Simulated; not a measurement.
# Where Sb_Ca puts its levels in the gap of CaO (Fm-3m)

Wanted: the transition levels of a substitutional impurity in CaO (Fm-3m), from a cell of 54 host atoms with 1 Ca taken out and 1 Sb put in.

Calculated with an electronic-structure code; place-levels on r2SCAN runs: charge-transition levels and formation energies with image-charge correction and potential alignment at the atomic sites; PAW set soft_1.

## 1. The starting structure

The cell holds 54 atoms: 26 Ca, 27 O and 1 Sb. Its edges and angles: a = 10.173 Å, b = 10.173 Å, c = 10.173 Å, α = 60.0°, β = 60.0°, γ = 60.0°. It derives from CaO (space group Fm-3m). Nearest the centre at fractional (0.667, 0.667, 0.333): Sb51 at 0.00 Å, O28 at 2.40 Å, O44 at 2.40 Å, O32 at 2.40 Å, O34 at 2.40 Å, O46 at 2.40 Å, O50 at 2.40 Å, Ca21 at 3.39 Å.

The host's dielectric constants go in as inputs: 3.85 for the electrons alone, 16.67 with the ions, computed on the host (DFPT, PBEsol, on the r2SCAN cell), and a cell off the functional's own equilibrium shifts the ionic part.

The cell's shortest repeat is 10.2 Å.

## 2. What was run first

Levels follow from differences of total energies between charge states, each relaxed by itself.

Each atom starts 0.05 Å or so off its site in a random direction: a symmetric start keeps its symmetry, and would miss off-centre moves and Jahn–Teller distortions. Forces are taken at one point at (¼, ¼, ¼). The cell holds 1 electron more than the neutral one, with a uniform background that keeps it neutral on the whole.

The sampling was tested on the host first: at the k-points planned (1x1x1 shifted 0.25 0.25 0.25) its energy lies 0.005 eV an atom from the dense-mesh value, under the bound of 0.02 eV set for this test; that bounds the host's error, not the defect's.

One state's input; the others differ in charge, spin, start and seed, and in occupations where the table says so.

qm1.relax/input.yaml

```yaml
crystal:
  lattice:
    - [0.0, 7.19307716, 7.19307716]
    - [7.19307716, 0.0, 7.19307716]
    - [7.19307716, 7.19307716, 0.0]
  atoms:
    - { symbol: Ca, position: [0.0, 0.0, 0.0] }
    - { symbol: O, position: [0.16666667, 0.16666667, 0.16666667] }
[... 6 atom lines left out ...]
    - { symbol: Ca, position: [0.0, 0.33333333, 0.33333333] }
[... 3 atom lines left out ...]
    - { symbol: Ca, position: [0.0, 0.66666667, 0.0] }
[... 1 atom line left out ...]
    - { symbol: Ca, position: [0.0, 0.66666667, 0.33333333] }
[... 5 atom lines left out ...]
    - { symbol: Ca, position: [0.33333333, 0.0, 0.33333333] }
[... 4 atom lines left out ...]
    - { symbol: O, position: [0.5, 0.5, 0.16666667] }
[... 1 atom line left out ...]
    - { symbol: O, position: [0.5, 0.5, 0.5] }
[... 3 atom lines left out ...]
    - { symbol: O, position: [0.5, 0.83333333, 0.16666667] }
    - { symbol: Ca, position: [0.33333333, 0.66666667, 0.33333333] }
    - { symbol: O, position: [0.5, 0.83333333, 0.5] }
    - { symbol: Ca, position: [0.33333333, 0.66666667, 0.66666667] }
[... 1 atom line left out ...]
    - { symbol: Ca, position: [0.66666667, 0.0, 0.0] }
[... 1 atom line left out ...]
    - { symbol: Ca, position: [0.66666667, 0.0, 0.33333333] }
[... 4 atom lines left out ...]
    - { symbol: O, position: [0.83333333, 0.5, 0.16666667] }
    - { symbol: Ca, position: [0.66666667, 0.33333333, 0.33333333] }
    - { symbol: O, position: [0.83333333, 0.5, 0.5] }
    - { symbol: Ca, position: [0.66666667, 0.33333333, 0.66666667] }
[... 1 atom line left out ...]
    - { symbol: Ca, position: [0.66666667, 0.66666667, 0.0] }
    - { symbol: O, position: [0.83333333, 0.83333333, 0.16666667] }
    - { symbol: Sb, position: [0.66666667, 0.66666667, 0.33333333] }
[... 1 atom line left out ...]
    - { symbol: Ca, position: [0.66666667, 0.66666667, 0.66666667] }
    - { symbol: O, position: [0.83333333, 0.83333333, 0.83333333] }
  host:
    repeats: [3, 3, 3]
    atoms:
      - { symbol: Ca, position: [0.0, 0.0, 0.0] }
      - { symbol: O, position: [0.5, 0.5, 0.5] }
total_charge: -1
basis:
  ecutwfc: 500
  xc_grid: 2
hamiltonian:
  xc: r2scan
  pseudopotentials: { kind: paw, paw: { folder: soft_1 } }
kpoints:
  mp_grid: { grid: [1, 1, 1], shift: [0.25, 0.25, 0.25] }
scf:
  occupations: { method: fixed }
  max_iter: 80
output:
  forces: true
  charged_corrections:
    epsilon: 3.85
    static_epsilon: 16.67
    defect_position: [0.666667, 0.666667, 0.333333]
relax:
  f_tol: 0.02
  max_steps: 80
  random_displacement: { amplitude: 0.05, seed: 1111 }
checkpoint:
  write: "../qm1.relax.run"
  compress: false
  write_wavefunctions: true
  write_every: 100000
```

Launch:

```console
$ dft run input.yaml --threads 4 --pin off --max-ram 15073MiB --backend cpu --events-out ev --progress --plain --runs-dir out
```

Defect states can disperse in a cell of this size, so the energy is taken again at a 2×2×2 shifted mesh, on the relaxed structure.

The run of this state that the levels use, under r2SCAN:

qm1.point/input.yaml

```yaml
crystal:
  checkpoint: "../qm1.relax.run"
  host: checkpoint
total_charge: -1
basis:
  ecutwfc: 500
  xc_grid: 2
hamiltonian:
  xc: r2scan
  pseudopotentials: { kind: paw, paw: { folder: soft_1 } }
kpoints:
  mp_grid: { grid: [2, 2, 2], shift: [0.5, 0.5, 0.5] }
scf:
  occupations: { method: fermi_dirac, width: 0.01 }
  max_iter: 80
output:
  forces: true
  eigenvalues: true
  charged_corrections:
    epsilon: 3.85
    static_epsilon: 16.67
    defect_position: [0.666667, 0.666667, 0.333333]
  eigenstates: { localisation: true }
  populations: true
  band_densities: [{ bands: [v1, v1] }, { bands: [c1, c1] }]
  write_density: true
  write_potential: true
  volumetric_format: npy
  elf: true
checkpoint:
  read: "../qm1.relax.run"
  write: "../qm1.point.run"
  compress: false
  write_wavefunctions: false
  write_every: 100000
```

Relaxations under r2SCAN at one point at (¼, ¼, ¼); times on 4 threads of Arm Neoverse V1, shared host:

```csv
charge,moment (μB),occupations,outcome,steps,largest displacement against the far atoms (Å),time
−1,0,fixed,converged,11,0.67,2.9 min
0,1,fixed,converged,14,0.34,8.6 min
+1,0,fixed,converged,10,0.14,2.8 min
+2,1,fixed,converged,5,0.20,3.4 min
```

Single points under r2SCAN at a 2×2×2 shifted mesh; times on 4 threads of Arm Neoverse V1, shared host:

```csv
charge,moment (μB),occupations,outcome,time
−1,0,fermi-dirac,converged,1.8 min
0,1,fermi-dirac,converged,4.2 min
+1,0,fermi-dirac,converged,1.8 min
+2,1,fermi-dirac,converged,4 min
```

Distances (Å) from Sb51 to the nearest atoms after relaxation with r2SCAN:

```csv
charge,moment (μB),1.,2.,3.,4.,5.,6.
−1,0,O 2.28,O 2.28,O 2.28,Ca 2.96,Ca 2.96,Ca 2.96
0,1,O 2.32,O 2.35,O 2.43,O 2.47,O 2.73,O 2.73
+1,0,O 2.18,O 2.18,O 2.18,O 2.57,O 2.57,O 2.57
+2,1,O 2.19,O 2.20,O 2.20,O 2.22,O 2.23,O 2.23
```

## 3. place-levels, r2SCAN

A charged cell interacts with its images and the background, and its potential has another zero than the host's. place-levels removes the first by a point-charge model, screened by the static dielectric constant since the ions have relaxed around the charge, and the second by comparing potentials at atoms far from the defect.

The host is a run of the defect-free crystal in the same cutoffs, grids and k-points, so that basis and sampling errors cancel in part in the differences. The host is run in a cell of 2 atoms on a matching mesh. Its band edges are searched through the zone by a band path, so the gap is smaller than, or equal to, that on the mesh. Chemical potentials are energies per atom of Ca (fcc) and Sb (A7 rhombohedral), run with the same functional and cutoff.

levels.point.yaml

```yaml
host:
  run: host.point.run
states: [qm1.point.run, q0_M1.point.run, qp1.point.run, qp2_M1.point.run]
geometry_from:
  qm1.point.run: qm1.relax.run
  q0_M1.point.run: q0_M1.relax.run
  qp1.point.run: qp1.relax.run
  qp2_M1.point.run: qp2_M1.relax.run
chemical_potentials:
  Ca:
    energy: -1821.671293
    dataset: <sha256 of the dataset>
  Sb:
    energy: -6499.197686
    dataset: <sha256 of the dataset>
epsilon: 3.85
static_epsilon: 16.67
vertical:
  - { from: qm1.point.run, to: qm1.point_neutral.run }
  - { from: qp1.point.run, to: qp1.point_neutral.run }
  - { from: qp2_M1.point.run, to: qp2_M1.point_neutral.run }
```

Launch:

```console
$ dft place-levels levels.point.yaml -- --threads 4 --pin off --max-ram 15073MiB
```

Numbers of over 12 decimals in the logs are rounded to 6 here.

What it wrote:

```text
[... repeated set-up lines and file paths are left out, and long positions are rounded to six places ...]
(+2/+1) 1.266 eV above the valence edge, 2.931 eV under the conduction edge
(+1/0) 3.800 eV above the valence edge, 0.397 eV under the conduction edge; not on the lower envelope
(0/-1) 3.800 eV above the valence edge, 0.397 eV under the conduction edge; not on the lower envelope
(+1/-1) 3.800 eV above the valence edge, 0.397 eV under the conduction edge: charges between them are lowest nowhere
formation energy of charge +2: +1.881 eV with the Fermi level at the valence edge
formation energy of charge +1: +3.147 eV with the Fermi level at the valence edge
formation energy of charge 0: +6.948 eV with the Fermi level at the valence edge
formation energy of charge -1: +10.748 eV with the Fermi level at the valence edge
vertical -1 to 0: no energy, since no alignment is typed
  the change from vertical[0].from (qm1.point.run) to vertical[0].to (qm1.point_neutral.run): by its potential at epsilon 3.85 it stands at 0.613 0.614 0.280, with an rms radius of about 1.9 Å (1.1 1.1 1.1 Å across the planes of the cell's vectors); [...]
vertical +1 to 0: no energy, since no alignment is typed
  the change from vertical[1].from (qp1.point.run) to vertical[1].to (qp1.point_neutral.run): by its potential at epsilon 3.85 it stands at 0.152 0.152 0.820, with an rms radius of about 5.9 Å (3.4 3.4 3.4 Å across the planes of the cell's vectors); [...]
vertical +2 to 0: no energy, since no alignment is typed
  the change from vertical[2].from (qp2_M1.point.run) to vertical[2].to (qp2_M1.point_neutral.run): by its potential at epsilon 3.85 it stands at 0.667 0.667 0.336, with an rms radius of about 3.9 Å (2.3 2.3 2.3 Å across the planes of the cell's vectors); [...]
  edges by r2scan, gap 4.197 eV; the host is sampled to repeats of 20.35 Å
  the defect's cells are sampled to repeats of 20.35 Å, like sampling
  charge +2: -69331.0502 eV with its correction of +0.927 eV, at epsilon 16.67, aligned at sites: +0.1880 eV, mean over 21 atomic sites at or beyond 5.09 Å from the defect at [0.6667, 0.6667, 0.3333], with +0.000000 for the charge's moments and without [...]
  charge +1: -69322.3468 eV with its correction of +0.327 eV, at epsilon 16.67, aligned at sites: +0.1898 eV, mean over 21 atomic sites at or beyond 5.09 Å from the defect at [0.6667, 0.6667, 0.3333], with +0.000000 for the charge's moments and without [...]
  charge 0: +0.000 eV for its dipole among its images, +0.000 omitted
  charge -1: -69299.8725 eV with its correction of -0.026 eV, at epsilon 16.67, aligned at sites: +0.1641 eV, mean over 21 atomic sites at or beyond 5.09 Å from the defect at [0.6667, 0.6667, 0.3333], with +0.000000 for the charge's moments and without [...]
  of states[3] (qp2_M1.point.run): it parts from the run at its places by a charge that spreads by about 2.3 Å along one vector (1.4 Å or more is wide), by its potential at epsilon 3.85, taken for that of held ions (one typed too small widens it), where the [...]
  of states[2] (qp1.point.run): it parts from the run at its places by a charge that spreads by about 3.4 Å along one vector (1.4 Å or more is wide), by its potential at epsilon 3.85, taken for that of held ions (one typed too small widens it), where the cell [...]
  of states[1] (q0_M1.point.run): its alignment with the host at atomic sites is doubtful: the cell is too small to show whether the defect's potential has decayed: take a larger one; stability_check_not_made
  of states[0] (qm1.point.run): its alignment with the host at atomic sites is doubtful: the cell is too small to show whether the defect's potential has decayed: take a larger one
  of vertical[0].to (qm1.point_neutral.run): stability_check_not_made
  of vertical[1].from (qp1.point.run): it parts from the run at its places by a charge that spreads by about 3.4 Å along one vector (1.4 Å or more is wide), by its potential at epsilon 3.85, taken for that of held ions (one typed too small widens it), where [...]
  vertical[1].to (qp1.point_neutral.run): levels filled in part (TS 0.004 eV): its energy is of no whole electron's
  of vertical[1].to (qp1.point_neutral.run): its moments are held at its close (magnetization.spin_locking), by a field of 0.093 eV a Bohr magneton, and its energy and levels are of the state that this holds: a run that lets them go can end lower; [...]
  of vertical[2].from (qp2_M1.point.run): stability_check_not_made; [...]
  vertical[2].to (qp2_M1.point_neutral.run): levels filled in part (TS 0.004 eV): its energy is of no whole electron's
  of vertical[2].to (qp2_M1.point_neutral.run): it set out from the moments of a save, which an earlier run chose (saved_moments_taken); [...]
```

Run time: 0.46 s. Hardware: 4 threads of Arm Neoverse V1, shared host.

Levels between the charges placed, in eV above the valence top:

```csv
,gap (eV),(+2/+1),(+1/0),(0/−1)
r2SCAN,4.20,1.27,3.80,3.80
```

Corrections by state:

```csv
charge,moment (μB),image terms and alignment (eV),band filling (eV),ε used,"over the lowest of its charge, as the program ranks them, band filling apart (eV)"
+2,1.0,0.927,-,16.67,0.000
+1,0.0,0.327,-,16.67,0.000
0,1.0,0.000,-,-,0.000
−1,0.0,-0.026,-,16.67,0.000
```

The charged structures listed were also run neutral, and place-levels reads from each pair, by the potential or the spins, how wide the charge is by which they differ; that can be the carrier of either run.

```csv
charge,rms radius (Å),spread where it is widest against the cell (Å),wide from (Å),reading
+2,3.9,2.26,1.44,wide
+1,5.9,3.40,1.44,wide
−1,1.9,1.10,1.44,narrow
```

The neutral runs of these pairs need not share the spin of the lowest neutral state, and very wide values only mean spread over the cell.

From the program's caveats on the states, each cut to its opening words:

- charge +2 (1 μB): it parts from the run at its places by a charge that spreads by about 2.3 Å along one vector (1.4 Å or more is wide), by its potential at epsilon 3.85, taken [...]
- charge +2 (1 μB), +1, 0 (1 μB), −1: its alignment with the host at atomic sites is doubtful: the cell is too small to show whether the defect's potential has decayed: take a larger one
- charge +2 (1 μB), 0 (1 μB): flagged: stability check not made
- charge +1: it parts from the run at its places by a charge that spreads by about 3.4 Å along one vector (1.4 Å or more is wide), by its potential at epsilon 3.85, taken [...]

Chemical potentials of the elements' reference phases, run alike. Formation energy by charge state (elemental references; gap 4.20 eV):

```csv
charge,at valence top (eV),at conduction bottom (eV),correction included (eV)
+2,1.88,10.28,0.93
+1,3.15,7.34,0.33
0,6.95,6.95,0.00
−1,10.75,6.55,-0.03
```

```csv
Fermi level (eV),lowest formation energy (eV)
0.00,1.88
0.38,2.64
0.76,3.41
1.14,4.17
1.53,4.67
1.91,5.05
2.29,5.44
2.67,5.82
3.05,6.20
3.43,6.58
3.82,6.93
4.20,6.55
```

## 4. Effect of the sampling

The relaxations' own energies give the levels at their sampling, for comparison.

levels.relax_mesh.yaml

```yaml
host:
  run: host.relax.run
states: [qm1.relax.run, q0_M1.relax.run, qp1.relax.run, qp2_M1.relax.run]
chemical_potentials:
  Ca:
    energy: -1821.671293
    dataset: <sha256 of the dataset>
  Sb:
    energy: -6499.197686
    dataset: <sha256 of the dataset>
```

Launch:

```console
$ dft place-levels levels.relax_mesh.yaml -- --threads 4 --pin off --max-ram 15073MiB
```

What it wrote:

```text
(+2/+1) 1.250 eV above the valence edge, 2.934 eV under the conduction edge
[...]
formation energy of charge +2: +1.858 eV with the Fermi level at the valence edge
formation energy of charge +1: +3.108 eV with the Fermi level at the valence edge
formation energy of charge 0: +6.907 eV with the Fermi level at the valence edge
formation energy of charge -1: +10.656 eV with the Fermi level at the valence edge
  edges by r2scan, gap 4.183 eV; the host is sampled to repeats of 10.17 Å
[... the lines on each state left out ...]
```

Wall time 0.14 s (4 threads).

Levels between neighbouring charges, in eV above the valence top:

```csv
,gap (eV),(+2/+1),(+1/0),(0/−1)
"one point at (¼, ¼, ¼)",4.18,1.25,3.80,3.75
a 2×2×2 shifted mesh,4.20,1.27,3.80,3.80
```

Going from one point at (¼, ¼, ¼) to a 2×2×2 shifted mesh moves the levels that carry no band-filling term by up to 0.05 eV and formation energies against the elements by up to 0.09 eV.

## 5. Outcome

| Property | Result |
| --- | --- |
| gap of the host | 4.20 eV (r2SCAN) |
| level (plus 2/plus 1) | 1.27 eV above the valence top |
| level (plus 1/0) | 3.80 eV above the valence top, not a change between lowest states |
| level (0/minus 1) | 3.80 eV above the valence top, not a change between lowest states |
| level (plus 1/minus 1) | 3.80 eV above the valence top |
| lowest of the charges placed, just above the valence top (0.02 eV) | +2 |
| lowest of the charges placed, just below the conduction bottom (0.02 eV) | −1 |
| lowest formation energy at mid-gap of the charges run, elemental references | 5.25 eV |

Of the charges placed (−1, 0, +1 and +2), the lowest changes at 1.27 eV (+2/+1) and 3.80 eV (+1/−1) above the valence top, in a gap of 4.20 eV. (+1/−1) passes over charge 0, which lies 0.00 eV above the two there; a lower structure or spin state of it, if missed, would change that. Charges above +2 and below −1 were not placed, so these runs say nothing of levels that involve them. States placed: +2 at 1 μB; +1 at 0 μB; 0 at 1 μB; −1 at 0 μB. Other spin states or structures, where not listed, weren't placed. Sb is taken at its element; compounds, which aren't counted here, bound the chemical potentials and would shift these formation energies. Going from one point at (¼, ¼, ¼) to a 2×2×2 shifted mesh moves the levels that carry no band-filling term by up to 0.05 eV and formation energies against the elements by up to 0.09 eV. The program doubts the alignment of potentials for at least one state, a sign that the cell is small. What this leaves open: r2SCAN makes the gap too small and tends to spread out bound carriers; where a gas molecule sets a chemical potential or the host's formation energy, its binding is uncorrected; spin–orbit coupling, which can matter with heavy atoms, is left out.

[Logs are printed without paths, hosts, clocks, repeated set-up lines and the standing remarks that a program may print on its own settings, such as how far it seeks lower states.]

[Hosts, paths, dates, database ids (printed as entryN), source tags and the programs' standing remarks are cut or masked in the printed files.]

[Where a table of states has a column of steps, it counts the stored structures, which are thinned; the runs took as many ionic steps or more.]

[A defect's name tells the site on which it was built; relaxed atoms can leave that site.]

[For some hosts the program warned that the k-mesh of the response run may be too coarse for force constants and the static dielectric constant; such warnings are not shown here.]
